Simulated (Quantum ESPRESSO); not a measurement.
# AlAs under biaxial strain, [001] free, part 2 of 4

How do the gap, the valleys and the masses of AlAs change in a film strained to its substrate, grown along [001]? The cell was relaxed beforehand at this level; its volume lies 3.6 % over that of the starting entry.

Quantum ESPRESSO 7.5; DFT PBE, scalar-relativistic, plane waves, PseudoDojo norm-conserving pseudopotentials, table sr-pbe-0.4.1-standard.

So far, gap (eV): step 4 (band edges, strain +0 %) 1.49; step 6 (strain -0.005) 1.45.

### Step 8. Band edges, strain +0.5 %

bands.in

```
&control
  verbosity = 'high'
   calculation = 'bands'
   prefix = 'x'
   outdir = './tmp'
   pseudo_dir = './pseudo'
/
&system
  nbnd = 17
   ibrav = 0
   nat = 2
   ntyp = 2
   ecutwfc = 84.0
   occupations = 'smearing'
   smearing = 'gaussian'
   degauss = 0.001
/
&electrons
  diago_full_acc = .true.
  diago_thr_init = 1.0d-9
   conv_thr = 1.0d-10
   mixing_beta = 0.7
   electron_maxstep = 100
/
ATOMIC_SPECIES
 Al     26.9815  Al.upf
 As     74.9216  As.upf
CELL_PARAMETERS angstrom
     0.000000000    2.878052597    2.850909464
     2.878052597    0.000000000    2.850909464
     2.878052597    2.878052597    0.000000000
ATOMIC_POSITIONS crystal
 Al     0.000000000   0.000000000   0.000000000
 As     0.750000000   0.750000000   0.750000000
K_POINTS crystal
 265
   0.000000000  0.500000000  0.500000000 1
   0.000000000  0.518322252  0.518322252 1
   0.018322252  0.500000000  0.518322252 1
   0.018149453  0.518149453  0.500000000 1
   0.012955789  0.512955789  0.525911577 1
  -0.012955789  0.512955789  0.500000000 1
   0.012833602  0.525789390  0.512955789 1
  -0.012833602  0.500122187  0.512955789 1
      [... 257 more points cut here ...]
```

Run with:

```sh
OMP_NUM_THREADS=1 mpirun -n 4 pw.x -nk 4 -in bands.in > bands.out
```

The program printed:

```text
[banner, memory and clock lines left out]
Program PWSCF v.7.5

     Atomic positions and unit cell read from directory:
     ./tmp/x.save/

     Message from routine setup:
     using ibrav=0 with symmetry is DISCOURAGED, use correct ibrav instead

     G-vector sticks info

     bravais-lattice index     =            0
     lattice parameter (alat)  =       7.6553  a.u.
     unit-cell volume          =     318.7186 (a.u.)^3
     number of atoms/cell      =            2
     number of atomic types    =            2
     number of electrons       =        18.00
[...]
k = 0.7296 0.0000-0.0000 (  4156 PWs)   bands (ev):

   -28.3840 -28.3836 -28.3818 -28.3758 -28.3729  -3.7662   0.7726   4.0062
[...]
18.8762

          k = 0.7038 0.0258-0.0000 (  4154 PWs)   bands (ev):

[...]
19.1040

          k = 0.7038 0.0000 0.0258 (  4158 PWs)   bands (ev):

[...]
19.0521

     [... levels at further points cut ...]
          k = 0.0278-0.0278-0.0298 (  4155 PWs)   bands (ev):

   -28.3851 -28.3834 -28.3834 -28.3756 -28.3734  -5.5671   5.8272   6.0301
     6.0640   7.9821  10.2938  10.3231  10.3284  14.8306  14.8517  15.0033
    17.2659

     XML data file, pseudopotentials, collected wavefunctions
```

Elapsed: 52 s, on 4 MPI ranks of Arm Neoverse V2, shared host; peak memory 0.14 GiB; 3.5 min of CPU time.

Principal masses from central differences at 0.008 and 0.03 1/Å; none where several bands meet, where no mass tensor could be fitted or where the gap at the point is too small for a parabola; 0.04 and 0.08 1/Å away from Γ, extrapolated to zero step, since the plane-wave count jumps with k; further search points (duplicates, points on the flank of a listed extremum, points without a mass tensor) are left out; none for the valence maximum, since another band lies close below it and the curvature changes within a few kT or between the two step lengths. Band extrema:

```
      band        point   k1   k2   k3  valleys in the zone  degeneracy  E - E_VBM (eV)  direct gap there (eV)  m1 (m_e)  m2 (m_e)  m3 (m_e)  DOS mass of one valley (m_e)  conductivity mass (m_e)  non-parabolicity (1/eV)
conduction  (0,0.5,0.5)    0  0.5  0.5                    2           1           1.489                  3.581     0.241     0.243     0.896                         0.374                     0.32                        -
conduction  (0.5,0.5,0)  0.5  0.5    0                    1           1           1.444                  3.598     0.247     0.247     0.917                         0.382                    0.327                        -
conduction            Γ    0    0    0                    1           1           1.698                  1.698       0.1     0.101     0.101                         0.101                    0.101                      0.7
   valence            Γ    0    0    0                    1           1               0                  1.698         -         -         -                             -                        -                        -
```

The gap is 1.444 eV, -50 meV against the first member of the series.

### Step 9. Cell, strain -1 %

The cell differs from the one that the last finished run ended in (c 4.070 → 4.009 Å, α 59.8 → 60.3°, β 59.8 → 60.3°, γ 60.3 → 59.4°; other edges change by under 0.2 %).

scf.in

```
&control
   calculation = 'scf'
   prefix = 'x'
   outdir = './tmp'
   pseudo_dir = './pseudo'
   tprnfor = .true.
   tstress = .true.
/
&system
   ibrav = 0
   nat = 2
   ntyp = 2
   ecutwfc = 84.0
   occupations = 'smearing'
   smearing = 'gaussian'
   degauss = 0.001
/
&electrons
   conv_thr = 1.0d-10
   mixing_beta = 0.7
   electron_maxstep = 100
/
ATOMIC_SPECIES
 Al     26.9815  Al.upf
 As     74.9216  As.upf
CELL_PARAMETERS angstrom
     0.000000000    2.835096588    2.891033558
     2.835096588    0.000000000    2.891033558
     2.835096588    2.835096588    0.000000000
ATOMIC_POSITIONS crystal
 Al     0.000000000   0.000000000   0.000000000
 As     0.750000000   0.750000000   0.750000000
K_POINTS automatic
 6 6 6 0 0 0
```

Run with:

```sh
OMP_NUM_THREADS=1 mpirun -n 4 pw.x -nk 4 -in scf.in > scf.out
```

The program printed:

```text
[banner, memory and clock lines left out]
Program PWSCF v.7.5

     Message from routine setup:
     using ibrav=0 with symmetry is DISCOURAGED, use correct ibrav instead

     G-vector sticks info

     bravais-lattice index     =            0
     lattice parameter (alat)  =       7.6518  a.u.
     unit-cell volume          =     313.6284 (a.u.)^3
     number of atoms/cell      =            2
     number of atomic types    =            2
[...]
Total force =     0.000000     Total SCF correction =     0.000000

     Computing stress (Cartesian axis) and pressure

          total   stress  (Ry/bohr**3)                   (kbar)     P=        7.49
   0.00007647   0.00000000  -0.00000000           11.25        0.00       -0.00
  -0.00000000   0.00007647  -0.00000000           -0.00       11.25       -0.00
   0.00000000  -0.00000000  -0.00000014            0.00       -0.00       -0.02

     XML data file, charge density, pseudopotentials, collected wavefunctions
[key lines of the parts left out:]
!    total energy              =    -216.83959882 Ry
the Fermi energy is     6.8101 ev
convergence has been achieved in   9 iterations
```

Run time: 7.9 s. Hardware: 4 MPI ranks; peak memory 0.14 GiB.

With a free strain of +0.95 %, built into this cell, the stress on the free axis is gone.

### Step 10. Band edges, strain -1 %

bands.in

```
&control
  verbosity = 'high'
   calculation = 'bands'
   prefix = 'x'
   outdir = './tmp'
   pseudo_dir = './pseudo'
/
&system
  nbnd = 17
   ibrav = 0
   nat = 2
   ntyp = 2
   ecutwfc = 84.0
   occupations = 'smearing'
   smearing = 'gaussian'
   degauss = 0.001
/
&electrons
  diago_full_acc = .true.
  diago_thr_init = 1.0d-9
   conv_thr = 1.0d-10
   mixing_beta = 0.7
   electron_maxstep = 100
/
ATOMIC_SPECIES
 Al     26.9815  Al.upf
 As     74.9216  As.upf
CELL_PARAMETERS angstrom
     0.000000000    2.835096588    2.891033558
     2.835096588    0.000000000    2.891033558
     2.835096588    2.835096588    0.000000000
ATOMIC_POSITIONS crystal
 Al     0.000000000   0.000000000   0.000000000
 As     0.750000000   0.750000000   0.750000000
K_POINTS crystal
 265
   0.000000000  0.500000000  0.500000000 1
   0.000000000  0.518048785  0.518048785 1
   0.018048785  0.500000000  0.518048785 1
   0.018404891  0.518404891  0.500000000 1
   0.012762419  0.512762419  0.525524837 1
  -0.012762419  0.512762419  0.500000000 1
   0.013014223  0.525776642  0.512762419 1
  -0.013014223  0.499748195  0.512762419 1
      [... 257 more points cut here ...]
```

Run with:

```sh
OMP_NUM_THREADS=1 mpirun -n 4 pw.x -nk 4 -in bands.in > bands.out
```

The program printed:

```text
[banner, memory and clock lines left out]
Program PWSCF v.7.5

     Atomic positions and unit cell read from directory:
     ./tmp/x.save/

     Message from routine setup:
     using ibrav=0 with symmetry is DISCOURAGED, use correct ibrav instead

     G-vector sticks info

     bravais-lattice index     =            0
     lattice parameter (alat)  =       7.6518  a.u.
     unit-cell volume          =     313.6284 (a.u.)^3
     number of atoms/cell      =            2
     number of atomic types    =            2
     number of electrons       =        18.00
[...]
k = 0.7399 0.0000-0.0000 (  4076 PWs)   bands (ev):

   -28.2142 -28.2118 -28.2077 -28.2040 -28.1998  -3.6007   0.9525   4.0811
[...]
19.0931

          k = 0.7141 0.0258 0.0000 (  4078 PWs)   bands (ev):

[...]
19.2974

          k = 0.7141 0.0000 0.0258 (  4066 PWs)   bands (ev):

[...]
19.3208

     [... levels at further points cut ...]
          k = 0.0397-0.0397-0.0298 (  4063 PWs)   bands (ev):

   -28.2134 -28.2134 -28.2096 -28.2045 -28.1996  -5.4705   5.8816   6.1620
     6.2497   8.3664  10.4916  10.5245  10.5891  14.9350  15.1504  15.2131
    17.3536

     XML data file, pseudopotentials, collected wavefunctions
```

It took 49 s on 4 MPI ranks; peak memory 0.14 GiB.

Principal masses from central differences at 0.008 and 0.03 1/Å; none where several bands meet, where no mass tensor could be fitted or where the gap at the point is too small for a parabola; 0.04 and 0.08 1/Å away from Γ, extrapolated to zero step, since the plane-wave count jumps with k; further search points (duplicates, points on the flank of a listed extremum, points without a mass tensor) are left out. Band extrema:

```
      band        point   k1   k2   k3  valleys in the zone  degeneracy  E - E_VBM (eV)  direct gap there (eV)  m1 (m_e)  m2 (m_e)  m3 (m_e)  DOS mass of one valley (m_e)  conductivity mass (m_e)  non-parabolicity (1/eV)
conduction  (0,0.5,0.5)    0  0.5  0.5                    2           1           1.414                  3.607     0.243     0.247     0.892                         0.377                    0.323                        -
conduction  (0.5,0.5,0)  0.5  0.5    0                    1           1           1.508                  3.573     0.235     0.235     0.866                         0.363                     0.31                        -
conduction            Γ    0    0    0                    1           1           1.817                  1.817     0.105     0.105     0.107                         0.106                    0.106                     0.67
   valence            Γ    0    0    0                    1           2               0                  1.817         -         -         -                             -                        -                        -
```

The gap is 1.414 eV, -81 meV against the first member of the series.

### Step 11. Cell, strain +1 %

The cell differs from the one that the last finished run ended in (c 4.009 → 4.090 Å, α 60.3 → 59.7°, β 60.3 → 59.7°, γ 59.4 → 60.6°; other edges change by under 0.2 %).

Changes to scf.in since step 9:

```diff
@@ -26,5 +26,5 @@
 CELL_PARAMETERS angstrom
-     0.000000000    2.835096588    2.891033558
-     2.835096588    0.000000000    2.891033558
-     2.835096588    2.835096588    0.000000000
+     0.000000000    2.892371266    2.837312897
+     2.892371266    0.000000000    2.837312897
+     2.892371266    2.892371266    0.000000000
 ATOMIC_POSITIONS crystal
```

Run with:

```sh
OMP_NUM_THREADS=1 mpirun -n 4 pw.x -nk 4 -in scf.in > scf.out
```

The program printed:

```text
[banner, memory and clock lines left out]
Program PWSCF v.7.5

     Message from routine setup:
     using ibrav=0 with symmetry is DISCOURAGED, use correct ibrav instead

     G-vector sticks info

     bravais-lattice index     =            0
     lattice parameter (alat)  =       7.6566  a.u.
     unit-cell volume          =     320.3627 (a.u.)^3
     number of atoms/cell      =            2
     number of atomic types    =            2
[...]
Total force =     0.000000     Total SCF correction =     0.000000

     Computing stress (Cartesian axis) and pressure

          total   stress  (Ry/bohr**3)                   (kbar)     P=       -6.84
  -0.00006984  -0.00000000   0.00000000          -10.27       -0.00        0.00
  -0.00000000  -0.00006984  -0.00000000           -0.00      -10.27       -0.00
   0.00000000   0.00000000   0.00000017            0.00        0.00        0.03

     XML data file, charge density, pseudopotentials, collected wavefunctions
[key lines of the parts left out:]
!    total energy              =    -216.83962308 Ry
the Fermi energy is     6.4582 ev
convergence has been achieved in   9 iterations
```

Elapsed: 8 s, on 4 MPI ranks; peak memory 0.14 GiB.

With a free strain of -0.92 %, built into this cell, the stress on the free axis is gone.

### Step 12. Band edges, strain +1 %

bands.in

```
&control
  verbosity = 'high'
   calculation = 'bands'
   prefix = 'x'
   outdir = './tmp'
   pseudo_dir = './pseudo'
/
&system
  nbnd = 17
   ibrav = 0
   nat = 2
   ntyp = 2
   ecutwfc = 84.0
   occupations = 'smearing'
   smearing = 'gaussian'
   degauss = 0.001
/
&electrons
  diago_full_acc = .true.
  diago_thr_init = 1.0d-9
   conv_thr = 1.0d-10
   mixing_beta = 0.7
   electron_maxstep = 100
/
ATOMIC_SPECIES
 Al     26.9815  Al.upf
 As     74.9216  As.upf
CELL_PARAMETERS angstrom
     0.000000000    2.892371266    2.837312897
     2.892371266    0.000000000    2.837312897
     2.892371266    2.892371266    0.000000000
ATOMIC_POSITIONS crystal
 Al     0.000000000   0.000000000   0.000000000
 As     0.750000000   0.750000000   0.750000000
K_POINTS crystal
 265
   0.000000000  0.500000000  0.500000000 1
   0.000000000  0.518413407  0.518413407 1
   0.018413407  0.500000000  0.518413407 1
   0.018062895  0.518062895  0.500000000 1
   0.013020245  0.513020245  0.526040490 1
  -0.013020245  0.513020245  0.500000000 1
   0.012772395  0.525792641  0.513020245 1
  -0.012772395  0.500247850  0.513020245 1
      [... 257 more points cut here ...]
```

Run with:

```sh
OMP_NUM_THREADS=1 mpirun -n 4 pw.x -nk 4 -in bands.in > bands.out
```

The program printed:

```text
[banner, memory and clock lines left out]
Program PWSCF v.7.5

     Atomic positions and unit cell read from directory:
     ./tmp/x.save/

     Message from routine setup:
     using ibrav=0 with symmetry is DISCOURAGED, use correct ibrav instead

     G-vector sticks info

     bravais-lattice index     =            0
     lattice parameter (alat)  =       7.6566  a.u.
     unit-cell volume          =     320.3627 (a.u.)^3
     number of atoms/cell      =            2
     number of atomic types    =            2
     number of electrons       =        18.00
[...]
k = 0.7262 0.0000-0.0000 (  4164 PWs)   bands (ev):

   -28.4392 -28.4377 -28.4354 -28.4313 -28.4264  -3.8178   0.7158   3.9841
[...]
18.7974

          k = 0.7004 0.0258-0.0000 (  4168 PWs)   bands (ev):

[...]
18.9571

          k = 0.7004-0.0000 0.0258 (  4164 PWs)   bands (ev):

[...]
18.8607

     [... levels at further points cut ...]
          k = 0.0283-0.0283-0.0298 (  4185 PWs)   bands (ev):

   -28.4406 -28.4371 -28.4371 -28.4312 -28.4268  -5.5936   5.7611   5.9607
     6.0285   7.8929  10.2205  10.2682  10.2721  14.7013  14.7513  15.0149
    17.1435

     XML data file, pseudopotentials, collected wavefunctions
```

Elapsed: 52 s, on 4 MPI ranks; peak memory 0.14 GiB; 3.4 min of CPU time.

Principal masses from central differences at 0.008 and 0.03 1/Å; none where several bands meet, where no mass tensor could be fitted or where the gap at the point is too small for a parabola; 0.04 and 0.08 1/Å away from Γ, extrapolated to zero step, since the plane-wave count jumps with k; further search points (duplicates, points on the flank of a listed extremum, points without a mass tensor) are left out; none for the valence maximum, since another band lies close below it and the curvature changes within a few kT or between the two step lengths. Band extrema:

```
      band        point   k1   k2   k3  valleys in the zone  degeneracy  E - E_VBM (eV)  direct gap there (eV)  m1 (m_e)  m2 (m_e)  m3 (m_e)  DOS mass of one valley (m_e)  conductivity mass (m_e)  non-parabolicity (1/eV)
conduction  (0,0.5,0.5)    0  0.5  0.5                    2           1           1.482                  3.572     0.239     0.243     0.897                         0.373                    0.319                        -
conduction  (0.5,0.5,0)  0.5  0.5    0                    1           1           1.394                  3.607     0.251     0.251     0.945                         0.391                    0.333                        -
conduction            Γ    0    0    0                    1           1           1.627                  1.627     0.098    0.0995    0.0995                         0.099                    0.099                     0.71
   valence            Γ    0    0    0                    1           1               0                  1.627         -         -         -                             -                        -                        -
```

The gap is 1.394 eV, -101 meV against the first member of the series.

### Step 13. Cell, strain -1.5 %

The cell differs from the one that the last finished run ended in (c 4.090 → 3.989 Å, α 59.7 → 60.5°, β 59.7 → 60.5°, γ 60.6 → 59.0°; other edges change by under 0.2 %).

Changes to scf.in since step 11:

```diff
@@ -26,5 +26,5 @@
 CELL_PARAMETERS angstrom
-     0.000000000    2.892371266    2.837312897
-     2.892371266    0.000000000    2.837312897
-     2.892371266    2.892371266    0.000000000
+     0.000000000    2.820777918    2.904164201
+     2.820777918    0.000000000    2.904164201
+     2.820777918    2.820777918    0.000000000
 ATOMIC_POSITIONS crystal
```

Run with:

```sh
OMP_NUM_THREADS=1 mpirun -n 4 pw.x -nk 4 -in scf.in > scf.out
```

The program printed:

```text
[banner, memory and clock lines left out]
Program PWSCF v.7.5

     Message from routine setup:
     using ibrav=0 with symmetry is DISCOURAGED, use correct ibrav instead

     G-vector sticks info

     bravais-lattice index     =            0
     lattice parameter (alat)  =       7.6507  a.u.
     unit-cell volume          =     311.8786 (a.u.)^3
     number of atoms/cell      =            2
     number of atomic types    =            2
[...]
Total force =     0.000000     Total SCF correction =     0.000000

     Computing stress (Cartesian axis) and pressure

          total   stress  (Ry/bohr**3)                   (kbar)     P=       11.37
   0.00011604  -0.00000000  -0.00000000           17.07       -0.00       -0.00
  -0.00000000   0.00011604   0.00000000           -0.00       17.07        0.00
  -0.00000000  -0.00000000  -0.00000028           -0.00       -0.00       -0.04

     XML data file, charge density, pseudopotentials, collected wavefunctions
[key lines of the parts left out:]
!    total energy              =    -216.83929331 Ry
the Fermi energy is     6.9530 ev
convergence has been achieved in   9 iterations
```

The job ended after 7.8 s (4 MPI ranks; peak memory 0.14 GiB; 31 s of CPU time).

With a free strain of +1.41 %, built into this cell, the stress on the free axis is gone.

[end of part 2 of 4]

[Launcher and loader lines and one remark on files are left out of these logs.]

[Logs are printed without paths, hosts, clocks, repeated set-up lines and the standing remarks that a program may print on its own settings, such as how far it seeks lower states.]

[Hosts, paths, dates, database ids (printed as entryN), source tags and the programs' standing remarks are cut or masked in the printed files.]
